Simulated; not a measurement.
# Band gap of BaNaCeSbO6 (F-43m) from density functionals to GW

Aim: the gap of BaNaCeSbO6 (F-43m) at several levels of theory on one structure, with the time that each takes.

Program: an electronic-structure code. Level of theory: density functionals, hybrids and G0W0, plane waves, PAW. Results are calculated unless marked as measured.

In doubt: a part-filled 4f shell, where there is one, can sit in one of many states (step 5), so energies may not be the lowest and differences between runs may mislead; derivatives with an open 4f shell can jump between states (step 5), which bears on forces and vibrations.

### 1. The structure

Symmetry: F-43m, No. 216, cubic system. Conventional cell: a = 8.487 Å, b = 8.487 Å, c = 8.487 Å, α = 90.00°, β = 90.00°, γ = 90.00°. Nearest to Na lie 12 O at 3.00 Å. Nearest to Ba lie 12 O at 3.00 Å. Nearest to Ce lie 6 O at 2.23 Å. Nearest to Sb lie 6 O at 2.01 Å. Nearest to O lie 1 Sb at 2.01 Å and 1 Ce at 2.23 Å and 2 Na at 3.00 Å and 2 Ba at 3.00 Å. Farther neighbours and most contacts between anions are not listed.

The cell and positions are those that the Materials Project relaxed with its own functionals (PBE, PBE+U or r2SCAN), kept fixed. Spin-orbit coupling is left out unless a step names it.

### 2. LDA on the 6×6×6 mesh

This step: DFT, LDA, plane waves, PAW; PAW set soft_1.

input.yaml

```yaml
crystal:
  lattice:
    - [0.0, 4.24331034, 4.24331034]
    - [4.24331034, 0.0, 4.24331034]
    - [4.24331034, 4.24331034, 0.0]
  atoms:
    - { symbol: Na, position: [0.75, 0.75, 0.75] }
    - { symbol: Ba, position: [0.25, 0.25, 0.25] }
    - { symbol: Ce, position: [0.0, 0.0, 0.0] }
    - { symbol: Sb, position: [0.5, 0.5, 0.5] }
    - { symbol: O, position: [0.73730736, 0.26269264, 0.26269264] }
    - { symbol: O, position: [0.26269264, 0.73730736, 0.73730736] }
    - { symbol: O, position: [0.73730736, 0.73730736, 0.26269264] }
    - { symbol: O, position: [0.26269264, 0.26269264, 0.73730736] }
    - { symbol: O, position: [0.26269264, 0.73730736, 0.26269264] }
    - { symbol: O, position: [0.73730736, 0.26269264, 0.73730736] }
kpoints:
  mp_grid: { grid: [6, 6, 6] }
  band_path:
    path:
      - [0.0, 0.0, 0.0]
      - [-0.5, -0.5, 0.0]
      - [-0.375, -0.375, 0.25]
      - [-0.375, 0.0, 0.375]
      - [0.0, 0.0, 0.5]
      - [-0.5, -0.25, 0.25]
    npoints: 1
hamiltonian:
  xc: lda
  pseudopotentials: { kind: paw, paw: { folder: soft_1 }, xc_functional: pbe }
scf:
  occupations: { method: fixed }
  n_extra_bands: 7
output:
  eigenvalues: true
  forces: true
  stress: true
```

The run is started by

```
> dft run input.yaml --threads 2 --pin off --max-ram 92160MiB --backend cuda --events-out ev --progress --plain --runs-dir out --devices 1 --max-vram 13GiB
```

Numbers of over 12 decimals in the logs are rounded to 6 here.

Log:

```text
scf.n_extra_bands = 7 over 41 filled bands (N_el = 82.0): the run solves 48 bands
GPUs: using 1 of 1 available (devices: 1).
Engine: dft, x86_64-unknown-linux-gnu
Pseudopotentials: kind: paw
Pseudopotential: Na, paw, valence charge 9, recommended cutoff 420 eV (normal), soft_1/Na.paw
Pseudopotential: Ba, paw, valence charge 10, recommended cutoff 420 eV (normal), soft_1/Ba.paw
Pseudopotential: Ce, paw, valence charge 12, recommended cutoff 420 eV (normal), soft_1/Ce.paw
Pseudopotential: Sb, paw, valence charge 15, recommended cutoff 420 eV (normal), soft_1/Sb.paw
Pseudopotential: O, paw, valence charge 6, recommended cutoff 420 eV (normal), soft_1/O.paw
Functional definition: SPW92
  exchange = slater_x
  correlation = pw_c
device memory: the entry about to start is reckoned to put 3.2 GiB on a device that reports 48.0 GiB free (of which the cap on the GPU budget leaves the run 13.0 GiB)
GPU FFT provider: cuFFT
GPU libraries: cuBLAS 13.8.2, cuFFT 12.4.0, cuSOLVER 12.3.4
Crystal: 10 atoms, lattice volume = 152.807 Å³
Basis set: ecut = 420 eV, 2975 PW (Γ)
Bands: 48, of which v1, the nominal top of the filled ones, is band 41 counted from 1 (40 counted from 0)
Symmetry: 24 space group operations
Space group: F-43m (ITA 216), of the structure as read, at distance tolerance 5.3e-5 Å
k-points: 16 of 216 (time reversal used)
Non-local potential: Na, projectors of the file, l = 0: 3, l = 1: 2, l = 2: 1
Non-local potential: Ba, projectors of the file, l = 0: 3, l = 1: 2, l = 2: 2, l = 3: 2
Non-local potential: Ce, projectors of the file, l = 0: 3, l = 1: 2, l = 2: 2, l = 3: 3
Non-local potential: Sb, projectors of the file, l = 0: 2, l = 1: 2, l = 2: 2, l = 3: 1
Non-local potential: O, projectors of the file, l = 0: 2, l = 1: 2, l = 2: 1
PAW form: soft (Blöchl's): semilocal exchange-correlation on the pseudo side does not see the compensation charge
PAW frozen core: Na, regenerated for the run's functional, and the local potential with it (the file was generated under x = pbe(κ = 0.804, μ = 0.219515), c = pbe(β = 0.066725))
PAW frozen core: Ba, regenerated for the run's functional, and the local potential with it (the file was generated under x = pbe(κ = 0.804, μ = 0.219515), c = pbe(β = 0.066725))
PAW frozen core: Ce, regenerated for the run's functional, and the local potential with it (the file was generated under x = pbe(κ = 0.804, μ = 0.219515), c = pbe(β = 0.066725))
PAW frozen core: Sb, regenerated for the run's functional, and the local potential with it (the file was generated under x = pbe(κ = 0.804, μ = 0.219515), c = pbe(β = 0.066725))
PAW frozen core: O, regenerated for the run's functional, and the local potential with it (the file was generated under x = pbe(κ = 0.804, μ = 0.219515), c = pbe(β = 0.066725))
PAW one-centre angular grid: Na, 110 points (default); XC on 64 Gauss nodes
PAW one-centre angular grid: Ba, 194 points (default); XC on 64 Gauss nodes
PAW one-centre angular grid: Ce, 590 points (default); XC on 64 Gauss nodes
PAW one-centre angular grid: Sb, 590 points (default); XC on 64 Gauss nodes
PAW one-centre angular grid: O, 110 points (default); XC on 64 Gauss nodes
Initial density: superposition of atomic densities (chi_scale 0.1, normalization cell, long waves kept (reshape's long-wave potential 0.01 eV rms))
Initial wavefunctions: pseudopotential atomic-orbital guess
GPU buffer pool allocated for 91125 grid points (all kernels)
GPU transforms: local potential and band sums: pruned to the plane-wave sphere, on 45×45×45
Functional: x = slater, c = lda
SCF iter   1: F=—  HF=-23328.718699 eV  |F-HF|=—  |Δ(HF+E_count)|=         —  Δρ=3.41e-1  dr2=3.01e2  ethr=3.10e-3  ⟨swp⟩=4.5  Hψ=2822  notcnv=0  defer=49
preconditioner: auto → Resta (q_TF=auto, 2.459 Å⁻¹)  ε∞=6.3  [insulator: Δε(μ)=0.000 eV  Ē_g=11.322 eV  n_scr=50 (ndim 8)  ℏωp=26.2 eV  f_vac=0.000  ε∞_Penn≈6.3]
SCF iter   2: F=—  HF=-23367.465028 eV  |F-HF|=—  |Δ(HF+E_count)|=    3.87e1  Δρ=2.46e-1  dr2=1.01e2  ethr=3.10e-3  ⟨swp⟩=6.0  Hψ=2539  notcnv=0  defer=79
SCF iter   3: F=—  HF=-23338.490981 eV  |F-HF|=—  |Δ(HF+E_count)|=    2.90e1  Δρ=1.44e-1  dr2=3.82e1  ethr=3.10e-3  ⟨swp⟩=3.9  Hψ=2024  notcnv=0  defer=67
SCF iter   4: F=—  HF=-23323.743089 eV  |F-HF|=—  |Δ(HF+E_count)|=    1.47e1  Δρ=7.20e-2  dr2=9.73e0  ethr=3.10e-3  ⟨swp⟩=4.6  Hψ=2281  notcnv=0  defer=68
SCF iter   5: F=—  HF=-23322.187545 eV  |F-HF|=—  |Δ(HF+E_count)|=    1.56e0  Δρ=1.32e-1  dr2=3.86e1  ethr=3.10e-3  ⟨swp⟩=3.9  Hψ=1953  notcnv=0  defer=42  recentre
SCF iter   6: F=—  HF=-23322.167999 eV  |F-HF|=—  |Δ(HF+E_count)|=   1.95e-2  Δρ=5.00e-2  dr2=5.48e0  ethr=3.10e-3  ⟨swp⟩=4.0  Hψ=2584  notcnv=0  defer=47
SCF iter   7: F=—  HF=-23321.434146 eV  |F-HF|=—  |Δ(HF+E_count)|=   7.34e-1  Δρ=3.94e-2  dr2=3.47e0  ethr=3.10e-3  ⟨swp⟩=3.3  Hψ=1090  notcnv=0  defer=56
SCF iter   8: F=—  HF=-23320.670991 eV  |F-HF|=—  |Δ(HF+E_count)|=   7.63e-1  Δρ=2.77e-3  dr2=9.81e-3  ethr=3.10e-3  ⟨swp⟩=3.0  Hψ=2137  notcnv=0  defer=43
SCF iter   9: F=—  HF=-23320.671630 eV  |F-HF|=—  |Δ(HF+E_count)|=   6.39e-4  Δρ=4.03e-3  dr2=3.70e-2  ethr=1.20e-5  ⟨swp⟩=3.2  Hψ=1526  notcnv=0  defer=74
SCF iter  10: F=—  HF=-23320.667304 eV  |F-HF|=—  |Δ(HF+E_count)|=   4.33e-3  Δρ=2.90e-4  dr2=1.61e-4  ethr=1.20e-5  ⟨swp⟩=3.1  Hψ=1491  notcnv=0  defer=67
SCF iter  11: F=—  HF=-23320.667340 eV  |F-HF|=—  |Δ(HF+E_count)|=   3.57e-5  Δρ=8.69e-4  dr2=1.70e-3  ethr=1.96e-7  ⟨swp⟩=2.1  Hψ=1417  notcnv=0  defer=72
SCF iter  12: F=—  HF=-23320.667184 eV  |F-HF|=—  |Δ(HF+E_count)|=   1.56e-4  Δρ=1.09e-4  dr2=2.44e-5  ethr=1.96e-7  ⟨swp⟩=2.1  Hψ=1418  notcnv=0  defer=71
SCF iter  13: F=—  HF=-23320.667300 eV  |F-HF|=—  |Δ(HF+E_count)|=   1.17e-4  Δρ=1.33e-4  dr2=3.87e-5  ethr=2.98e-8  ⟨swp⟩=2.0  Hψ=1445  notcnv=0  defer=65
SCF iter  14: F=—  HF=-23320.667297 eV  |F-HF|=—  |Δ(HF+E_count)|=   3.25e-6  Δρ=7.17e-5  dr2=1.15e-5  ethr=2.98e-8  ⟨swp⟩=1.9  Hψ=779  notcnv=0  defer=53
SCF iter  15: F=-23320.667296 eV  HF=-23320.667296 eV  |F-HF|=1.28e-8  |Δ(HF+E_count)|=   1.44e-6  Δρ=2.32e-6  dr2=1.38e-8  ethr=1.22e-10  ⟨swp⟩=10.9  Hψ=4340  notcnv=0
SCF 1 converged in 15 iterations: F = -23320.667296 eV  dr2 = 1.38e-8
[...]
device memory: the entry about to start is reckoned to put 2.3 GiB on a device that reports 43.7 GiB free (of which the cap on the GPU budget leaves the run 13.0 GiB)
NSCF: frozen V_eff on 6 k-points
SCF converged after 15 iterations
Free energy (F): -23320.667296 eV
Harris-Foulkes:  -23320.667296 eV  (|F-HF|=1.28e-8)
Internal energy: -23320.667296 eV  (E = F + TS)
E sigma→0 (E₀):  -23320.667296 eV
Fermi energy:    7.310518 eV
--- Per-component energies (eV) ---
  E_band       = -449.654069
  E_kinetic    = 1680.196110
  E_local      = -5942.756650  (includes V_loc(G=0)·N_el)
  E_nonlocal   = 1200.384082
  E_hartree    = 2228.021330
  E_xc         = -900.120579
  E_vxc        = -983.271643  (∫ρ·V_xc dr)
  E_paw        = -16008.095505  (= ΣΔE_a)
  E_vpaw       = -860.254880  (= ΣTr[D̂ρ^β])
  E_aug_tail   = 0.004805  (compensation charges beyond the density's cutoff)
  E_ewald      = -5580.299164
  E_core_change = 1.998276  (= ΣΔE_core)
  E_smearing   = -0.000000  (= −TS)
  E_closure    = -0.000000  (closes the sum)
  Σ components = -23320.667296   (vs F -23320.667296, Δ=0.00e0)
--- Forces (eV/Å), atoms counted from 1 ---
  atom   1  Na    -0.00000000     0.00000000     0.00000000
  atom   2  Ba     0.00000000    -0.00000000     0.00000000
  atom   3  Ce    -0.00000000     0.00000000     0.00000000
  atom   4  Sb     0.00000000    -0.00000000    -0.00000000
  atom   5  O      0.09764147    -0.00000000    -0.00000000
  atom   6  O     -0.09764147     0.00000000     0.00000000
  atom   7  O     -0.00000000     0.00000000    -0.09764147
  atom   8  O      0.00000000    -0.00000000     0.09764147
  atom   9  O      0.00000000     0.09764147    -0.00000000
  atom  10  O     -0.00000000    -0.09764147     0.00000000
  max |Σ_I F_I| component: 1.39e-17 eV/Å
--- Stress (GPa, compression-positive) ---
       -7.974816       0.000000      -0.000000
        0.000000      -7.974816       0.000000
       -0.000000       0.000000      -7.974816
  P = ⅓ Tr σ = -7.9748 GPa (-79.748 kbar)
--- Band table (eV; the first three rows and the last of 16) ---
  k-point 0: bands = [... 37 lower, 6.2575, 7.3105, 7.3105, 7.3105, 9.1570, 9.4493, 9.4493, 9.4493, ... 3 higher]
  k-point 1: bands = [... 37 lower, 6.2628, 7.2137, 7.2137, 7.2264, 9.1606, 9.4357, 9.4357, 9.4676, ... 3 higher]
  k-point 2: bands = [... 37 lower, 6.4023, 7.0112, 7.0112, 7.0203, 9.1664, 9.4030, 9.4129, 9.4129, ... 3 higher]
  k-point 15: bands = [... 37 lower, 6.2789, 6.3109, 6.6493, 7.1460, 9.1731, 9.3926, 9.4090, 9.4429, ... 3 higher]
```

Elapsed: 8.1 s, on 1 × NVIDIA H100 80GB HBM3 (shared by 6 runs) with 2 threads of AMD EPYC 7R13 (Zen 3), shared host; peak memory 0.97 GiB; 9.4 s of CPU time.

Numbers from this step:

```yaml
pressure: -7.975 GPa
gap: 1.847 eV
valence_top_at: Γ
conduction_bottom_at: Γ
least_direct_gap: 1.847 eV
```

The gap is direct, at Γ. The pressure of -8 GPa says that this functional would shrink the cell; it is kept.

### 3. PBEsol on the 6×6×6 mesh

This step: DFT, PBEsol, plane waves, PAW; PAW set soft_1.

input.yaml: that of step 2 with these lines changed.

```diff
@@ -28,3 +28,3 @@
 hamiltonian:
-  xc: lda
+  xc: pbesol
   pseudopotentials: { kind: paw, paw: { folder: soft_1 }, xc_functional: pbe }
```

Log:

```text
[...]
GPUs: using 1 of 1 available (devices: 1).
[...]
GPU FFT provider: cuFFT
GPU libraries: cuBLAS 13.8.2, cuFFT 12.4.0, cuSOLVER 12.3.4
Crystal: 10 atoms, lattice volume = 152.807 Å³
Basis set: ecut = 420 eV, 2975 PW (Γ), exchange–correlation on 90×90×90 points (8 copies of the dense FFT grid, shifted against one another)
Bands: 48, of which v1, the nominal top of the filled ones, is band 41 counted from 1 (40 counted from 0)
Symmetry: 24 space group operations
[...]
k-points: 16 of 216 (time reversal used)
[...]
GPU buffer pool allocated for 91125 grid points (all kernels)
[...]
SCF iter   1: F=—  HF=-23613.128236 eV  |F-HF|=—  |Δ(HF+E_count)|=         —  Δρ=2.74e-1  dr2=2.03e2  ethr=3.10e-3  ⟨swp⟩=4.2  Hψ=2735  notcnv=0  defer=39
[...]
atom   5  O      0.00258599    -0.00000000     0.00000000
  atom   6  O     -0.00258599     0.00000000    -0.00000000
  atom   7  O     -0.00000000     0.00000000    -0.00258599
  atom   8  O      0.00000000    -0.00000000     0.00258599
  atom   9  O      0.00000000     0.00258599    -0.00000000
  atom  10  O     -0.00000000    -0.00258599     0.00000000
  max |Σ_I F_I| component: 6.07e-18 eV/Å
--- Stress (GPa, compression-positive) ---
       -4.511143      -0.000000      -0.000000
       -0.000000      -4.511143       0.000000
       -0.000000       0.000000      -4.511143
  P = ⅓ Tr σ = -4.5111 GPa (-45.111 kbar)
--- Band table (eV; the first three rows and the last of 16) ---
  k-point 0: bands = [... 37 lower, 6.5070, 7.5531, 7.5531, 7.5531, 9.4334, 9.7256, 9.7256, 9.7256, ... 3 higher]
  k-point 1: bands = [... 37 lower, 6.5125, 7.4572, 7.4572, 7.4693, 9.4365, 9.7119, 9.7119, 9.7437, ... 3 higher]
  k-point 2: bands = [... 37 lower, 6.6491, 7.2567, 7.2567, 7.2635, 9.4416, 9.6850, 9.6893, 9.6893, ... 3 higher]
  k-point 15: bands = [... 37 lower, 6.5285, 6.5629, 6.8999, 7.3902, 9.4478, 9.6691, 9.6855, 9.7193, ... 3 higher]
[key lines of the parts left out:]
SCF converged after 19 iterations
Free energy (F): -23605.938334 eV
Fermi energy:    7.553086 eV
```

Run time: 8.7 s. Hardware: 1 × NVIDIA H100 80GB HBM3 (shared by 6 runs) with 2 threads; peak memory 0.98 GiB; 8.6 s of CPU time.

This step gave:

```
pressure             : -4.511 GPa
gap                  : 1.880 eV
valence top at       : Γ
conduction bottom at : Γ
least direct gap     : 1.880 eV
```

The gap stands +0.03 eV against LDA.

### 4. PBE on the 6×6×6 mesh

This step: DFT, PBE, plane waves, PAW; PAW set soft_1.

input.yaml: that of step 3 with these lines changed.

```diff
@@ -20,14 +20,10 @@
     path:
-      - [0.0, 0.0, 0.0]
-      - [-0.5, -0.5, 0.0]
-      - [-0.375, -0.375, 0.25]
-      - [-0.375, 0.0, 0.375]
-      - [0.0, 0.0, 0.5]
-      - [-0.5, -0.25, 0.25]
-    npoints: 1
+      - [[0.0, 0.0, 0.0], [-0.5, -0.5, 0.0], [-0.375, -0.375, 0.25]]
+      - [[-0.375, 0.0, 0.375], [0.0, 0.0, 0.0], [0.0, 0.0, 0.5], [-0.5, -0.25, 0.25], [-0.5, -0.5, 0.0]]
+    npoints: 10
 hamiltonian:
-  xc: pbesol
-  pseudopotentials: { kind: paw, paw: { folder: soft_1 }, xc_functional: pbe }
+  xc: pbe
+  pseudopotentials: { kind: paw, paw: { folder: soft_1 } }
 scf:
-  occupations: { method: fixed }
+  occupations: { method: fermi_dirac, width: 0.02 }
   n_extra_bands: 7
@@ -37 +33,5 @@
   stress: true
+  write_density: true
+  write_potential: true
+  elf: true
+  volumetric_format: npy
```

Log:

```text
[...]
GPUs: using 1 of 1 available (devices: 1).
[...]
GPU FFT provider: cuFFT
GPU libraries: cuBLAS 13.8.2, cuFFT 12.4.0, cuSOLVER 12.3.4
Crystal: 10 atoms, lattice volume = 152.807 Å³
Basis set: ecut = 420 eV, 2975 PW (Γ), exchange–correlation on 90×90×90 points (8 copies of the dense FFT grid, shifted against one another)
[...]
k-point 0: bands = [... 37 lower, 6.6592, 7.6909, 7.6909, 7.6909, 9.5762, 9.8669, 9.8669, 9.8669, ... 3 higher]
  k-point 1: bands = [... 37 lower, 6.6650, 7.5973, 7.5973, 7.6086, 9.5791, 9.8537, 9.8537, 9.8844, ... 3 higher]
  k-point 2: bands = [... 37 lower, 6.8021, 7.4008, 7.4008, 7.4061, 9.5841, 9.8318, 9.8318, 9.8347, ... 3 higher]
  k-point 15: bands = [... 37 lower, 6.6838, 6.7178, 7.0519, 7.5313, 9.5899, 9.8123, 9.8281, 9.8609, ... 3 higher]
[key lines of the parts left out:]
SCF converged after 13 iterations
Free energy (F): -23910.035438 eV
Fermi energy:    8.609791 eV
P = ⅓ Tr σ = -0.2316 GPa (-2.316 kbar)
```

It took 4.6 s on 1 × NVIDIA H100 80GB HBM3 (shared by 6 runs) with 2 threads; peak memory 1 GiB; 6.9 s of CPU time.

This step gave:

| Quantity | Value |
| --- | --- |
| pressure | -0.2316 GPa |
| gap | 1.885 eV |
| valence top at | Γ |
| conduction bottom at | Γ |
| least direct gap | 1.885 eV |

The gap stands +0.04 eV against LDA.

### 5. PBE+SOC on the 6×6×6 mesh

Spin-orbit coupling can split or shift the edges; a non-collinear run measures by how much.

This step: DFT, PBE with spin-orbit coupling, plane waves, PAW; PAW set soft_1.

input.yaml: that of step 4 with these lines changed.

```diff
@@ -20,11 +20,18 @@
     path:
-      - [[0.0, 0.0, 0.0], [-0.5, -0.5, 0.0], [-0.375, -0.375, 0.25]]
-      - [[-0.375, 0.0, 0.375], [0.0, 0.0, 0.0], [0.0, 0.0, 0.5], [-0.5, -0.25, 0.25], [-0.5, -0.5, 0.0]]
-    npoints: 10
+      - [0.0, 0.0, 0.0]
+      - [-0.5, -0.5, 0.0]
+      - [-0.375, -0.375, 0.25]
+      - [-0.375, 0.0, 0.375]
+      - [0.0, 0.0, 0.5]
+      - [-0.5, -0.25, 0.25]
+    npoints: 1
 hamiltonian:
   xc: pbe
-  pseudopotentials: { kind: paw, paw: { folder: soft_1 } }
+  pseudopotentials: { kind: paw_fr, paw: { folder: soft_1 } }
 scf:
-  occupations: { method: fermi_dirac, width: 0.02 }
-  n_extra_bands: 7
+  occupations: { method: fixed }
+  n_extra_bands: 14
+magnetization:
+  noncollinear: true
+  spin_orbit: true
 output:
@@ -33,5 +40 @@
   stress: true
-  write_density: true
-  write_potential: true
-  elf: true
-  volumetric_format: npy
```

Log:

```text
[...]
GPUs: using 1 of 1 available (devices: 1).
[...]
non-collinear run that drives no moment, with spin-orbit: no starting moment large enough to seed its density (crystal.atoms[].spin), no starting occupations that ask for one, no magnetisation constraint and no magnetic field, so the semilocal B_xc is pinned to zero
[...]
k-point 0: bands = [... 78 lower, 7.6912, 7.6912, 7.6912, 7.6912, 9.5144, 9.5144, 9.8463, 9.8463, ... 10 higher]
  k-point 1: bands = [... 78 lower, 7.6033, 7.6048, 7.6056, 7.6056, 9.5159, 9.5159, 9.8248, 9.8248, ... 10 higher]
  k-point 2: bands = [... 78 lower, 7.4021, 7.4021, 7.4328, 7.4338, 9.5183, 9.5183, 9.7412, 9.7412, ... 10 higher]
  k-point 15: bands = [... 78 lower, 7.0470, 7.0584, 7.5241, 7.5302, 9.5113, 9.5229, 9.7250, 9.7283, ... 10 higher]
[key lines of the parts left out:]
SCF converged after 16 iterations
Magnetization: |M| = 0.0000 μB,  M = (+0.0000, +0.0000, +0.0000) μB
Free energy (F): -23923.112713 eV
Fermi energy:    7.691182 eV
P = ⅓ Tr σ = -0.2739 GPa (-2.739 kbar)
```

The job ended after 11 s (1 × NVIDIA H100 80GB HBM3 (shared by 6 runs) with 2 threads; peak memory 1.2 GiB).

This step gave:

| Item | Value |
| --- | --- |
| pressure | -0.2739 GPa |
| gap | 1.820 eV |
| valence top at | Γ |
| conduction bottom at | k = (0.167, -0.500, -0.333) |
| least direct gap | 1.823 eV |

The gap stands −0.07 eV against PBE, and the conduction bottom moves to (0.167, -0.500, -0.333).

(Part 1 of 2 ends here.)

[Paths, hosts, dates, memory and timing lines, banners, echoed tables and standing remarks are left out of the program output.]

[Logs are printed without paths, hosts, clocks, repeated set-up lines and the standing remarks that a program may print on its own settings, such as how far it seeks lower states.]

[Runs of the session that timed out or met a known fault of the program may be left out.]

[Cells called generated may have been cut or substituted from an entry of the Crystallography Open Database or the Materials Project.]

[Hosts, paths, dates, database ids (printed as entryN), source tags and the programs' standing remarks are cut or masked in the printed files.]
